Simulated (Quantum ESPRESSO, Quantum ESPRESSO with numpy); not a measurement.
Computed results, one entry a study.

### CaS (Oldhamite): polar coupling, polarons and model mobilities

Symmetry: Fm-3m, No. 225, cubic system. The conventional cell has a = 5.686 Å, b = 5.686 Å, c = 5.686 Å, α = 90.00°, β = 90.00°, γ = 90.00°. Nearest to Ca lie 6 S at 2.84 Å. Nearest to S lie 6 Ca at 2.84 Å. Farther neighbours and most contacts between anions are not listed.

```yaml
method: DFT LDA, scalar-relativistic, plane waves, PseudoDojo norm-conserving pseudopotentials
program: Quantum ESPRESSO 7.5 and Quantum ESPRESSO with numpy post-processing
settings_of_one_run: cutoff 72 Ry, 8×8×8 k-mesh, fixed occupations, acoustic sum rule “simple”, q direction (1, 0, 0)
notes: The database entry behind the starting cell differs from later determinations by our own check (0.1 to 0.3 % short, probably kX units). Two models stand side by side: the polaron model dresses the carrier and counts polar modes alone, while the relaxation-time model keeps the bare mass and adds acoustic and impurity scattering, so their mobilities need not agree. Hellwarth’s formula also reads low where kT is well under the phonon energy, by about 3kT/2ħω. These are closed-form models on parabolic, isotropic bands, good for trends. They leave out intervalley, optical deformation and piezoelectric scattering, so where polar coupling is weak the mobilities can be several times too high, for holes up to ten times. Semilocal functionals usually give gaps that are too small, and light masses that are too light along with them. Without spin–orbit coupling the valence top is threefold; the coupling would split off one band and change the heavy-hole masses.
electron_polaron: α = 1.48, binding 61.6 meV, Hellwarth mobility (polar modes) 46.8 cm²/Vs at 300 K
hole_polaron: α = 1.83, binding 76.6 meV, Hellwarth mobility (polar modes) 17.2 cm²/Vs at 300 K
electron_mobility_model_300_k_1e17_cm_minus3: 76.6 cm²/Vs
hole_mobility_model_300_k_1e17_cm_minus3: 30.6 cm²/Vs
electron_hydrogenic_level: 32.8 meV, effective-mass donor or acceptor, conductivity mass and static constant
electron_bohr_radius: 16.9 Å
hole_hydrogenic_level: 66.9 meV, effective-mass donor or acceptor, conductivity mass and static constant
hole_bohr_radius: 8.3 Å
froehlich_estimate_of_the_gap_shift: -134.6 meV, zero-point, weak-coupling estimate
wannier_exciton_binding: 135, 22 meV, with eps_inf and with eps_static
```

Both carriers couple with intermediate strength, and form large polarons of raised mass. The continuum model cannot tell whether a carrier traps itself on a few atoms, as holes do in many halides and oxides.

Wall times in the study that this comes from, which may hold more runs than are used here (CaS, 2 atoms), on shared hosts:

| program | run | level | k-mesh | cutoff | dense mesh | hardware | runs | wall time |
| --- | --- | --- | --- | --- | --- | --- | --- | --- |
| Quantum ESPRESSO's pw.x | SCF | LDA | 6×6×6 to 8×8×8 | 40 Ry to 72 Ry | – | 4 MPI ranks of Intel Xeon 6975P-C (Granite Rapids) | 11 | 2.3 to 5.5 s each |
| Quantum ESPRESSO's pw.x | states at fixed density | LDA | 16×16×16 to 20×20×20 | 40 Ry to 72 Ry | 16×16×16 to 20×20×20 | 4 MPI ranks of Intel Xeon 6975P-C (Granite Rapids) | 4 | 6.3 to 29 s each |
| Quantum ESPRESSO's pw.x | bands at fixed density | LDA | – | 40 Ry to 72 Ry | – | 4 MPI ranks of Intel Xeon 6975P-C (Granite Rapids) | 10 | 1.3 to 12 s each |
| Quantum ESPRESSO's ph.x | phonons by linear response | LDA | 8×8×8 | 72 Ry | – | 4 MPI ranks of Intel Xeon 6975P-C (Granite Rapids) | 1 | 67 s |
| Quantum ESPRESSO's dynmat.x | zone-centre modes, IR and Raman | LDA | 8×8×8 | 72 Ry | – | 1 thread of Intel Xeon 6975P-C (Granite Rapids) | 2 | 0.57 s each |
| Quantum ESPRESSO's pw.x | SCF | PBE | 6×6×6 to 8×8×8 | 45 Ry to 72 Ry | – | 4 MPI ranks of Intel Xeon 6975P-C (Granite Rapids) | 8 | 3.3 to 5.5 s each |
| Quantum ESPRESSO's pw.x | states at fixed density | PBE | 16×16×16 | 45 Ry to 72 Ry | 16×16×16 | 4 MPI ranks of Intel Xeon 6975P-C (Granite Rapids) | 2 | 6.8 to 18 s each |
| Quantum ESPRESSO's pw.x | bands at fixed density | PBE | – | 45 Ry to 72 Ry | – | 4 MPI ranks of Intel Xeon 6975P-C (Granite Rapids) | 8 | 1.3 to 12 s each |
| Quantum ESPRESSO's pw.x | SCF | PBEsol | 6×6×6 to 8×8×8 | 72 Ry | – | 4 MPI ranks of Intel Xeon 6975P-C (Granite Rapids) | 7 | 3.5 to 5.1 s each |
| Quantum ESPRESSO's pw.x | states at fixed density | PBEsol | 16×16×16 | 72 Ry | 16×16×16 | 4 MPI ranks of Intel Xeon 6975P-C (Granite Rapids) | 1 | 18 s |
| Quantum ESPRESSO's pw.x | bands at fixed density | PBEsol | – | 72 Ry | – | 4 MPI ranks of Intel Xeon 6975P-C (Granite Rapids) | 7 | 1.3 to 12 s each |
| Quantum ESPRESSO's pw.x | SCF | PBE, spin-orbit | 8×8×8 | 72 Ry | – | 4 MPI ranks of Intel Xeon 6975P-C (Granite Rapids) | 1 | 20 s |
| Quantum ESPRESSO's pw.x | states at fixed density | PBE, spin-orbit | 14×14×14 | 72 Ry | 14×14×14 | 4 MPI ranks of Intel Xeon 6975P-C (Granite Rapids) | 1 | 56 s |
| Quantum ESPRESSO's pw.x | bands at fixed density | PBE, spin-orbit | – | 72 Ry | – | 4 MPI ranks of Intel Xeon 6975P-C (Granite Rapids) | 1 | 65 s |
| Quantum ESPRESSO's pw.x | cell relaxation | LDA | 8×8×8 | 72 Ry | – | 4 MPI ranks of Intel Xeon 6975P-C (Granite Rapids) | 1 | 23 s |
| Quantum ESPRESSO's pw.x | SCF (altered settings) | LDA | 8×8×8 | 18 Ry | – | 4 MPI ranks of Intel Xeon 6975P-C (Granite Rapids) | 1 | 1.4 s |
| Quantum ESPRESSO's pw.x | states at fixed density (altered settings) | LDA | 16×16×16 | 18 Ry | 16×16×16 | 4 MPI ranks of Intel Xeon 6975P-C (Granite Rapids) | 1 | 3 s |
| Quantum ESPRESSO's pw.x | bands at fixed density (altered settings) | LDA | – | 18 Ry | – | 4 MPI ranks of Intel Xeon 6975P-C (Granite Rapids) | 1 | 2.6 s |

Each time is that of one step. Some steps read the files of earlier runs, which need not all be listed here.

[Launcher and loader lines and one remark on files are left out of these logs.]

[Logs are printed without paths, hosts, clocks, repeated set-up lines and the standing remarks that a program may print on its own settings, such as how far it seeks lower states.]

[Hosts, paths, dates, database ids (printed as entryN), source tags and the programs' standing remarks are cut or masked in the printed files.]
